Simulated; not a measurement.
Records of electronic-structure calculations. Some values are withheld and marked by numbers in brackets.

```
Bands by layer and vacuum level of the (001) face of hcp Os (8-atom slab)
1.0
     2.73410    0.00000    0.00000
    -1.36705    2.36780    0.00000
     0.00000    0.00000   31.11895
Os
8
Direct
  0.66667 0.33333 0.74036
  0.33333 0.66667 0.67373
  0.66667 0.33333 0.60436
  0.33333 0.66667 0.53470
  0.66667 0.33333 0.46530
  0.33333 0.66667 0.39564
  0.66667 0.33333 0.32627
  0.33333 0.66667 0.25964
# method: DFT, PBEsol, plane-wave PAW, default files, scalar-relativistic
# program: unnamed code
# settings of one run: cutoff 420 eV, 18×18×1 k-mesh, Fermi-Dirac occupations, smearing width 0.05 eV, photon energies (21.2, 60, 1486.7, 5950) eV, gaussian fwhm 0.1 eV, lorentzian fwhm at zero 0.05 eV, lorentzian slope 0.03 eV per eV, sample temperature 20 K, light linear, emission gaussian fwhm 0.2 eV, emission angle 75 deg from the normal, DOS method Gaussian, spectral half width 0.15 eV, supercell matrix ([1, 0, 0], [0, 1, 0], [0, 0, 1]), primitive lattice ([2.7341, 0.0, 0.0], [-1.36705, 2.3678, 0.0], [0.0, 0.0, 31.11895]) Å, paw
# cost: 2 runs, 42 s in all on 4 threads of Arm Neoverse V1, shared host (the runs of this entry)
# notes: The program’s warnings: gradients without spin orbit and xc potential rough in thin density. Spin–orbit coupling is left out, which matters for the heavy atoms here.
# work function: [1]
# Os 5d centre of the filled part above −10 eV, from the plotted curve, middle: -3.78 eV
# Os 5d centre of the filled part above −10 eV, from the plotted curve, layer 1: -3.12 eV
# Os 5d centre of the filled part above −10 eV, from the plotted curve, layer 3: -3.78 eV
```

Q: Give the missing entries.

[1] work function (Os): 5.41 eV. The Fermi level of the (001) face of hcp Os (8-atom slab) lies 5.41 eV below the vacuum.

[Logs are printed without paths, hosts, clocks, repeated set-up lines and the standing remarks that a program may print on its own settings, such as how far it seeks lower states.]

[Hosts, paths, dates, database ids (printed as entryN), source tags and the programs' standing remarks are cut or masked in the printed files.]

[Maps of the electrostatic potential energy from the program leave out the sawtooth potential of an applied field or a dipole correction, so their vacuum need not be flat; work functions include it.]
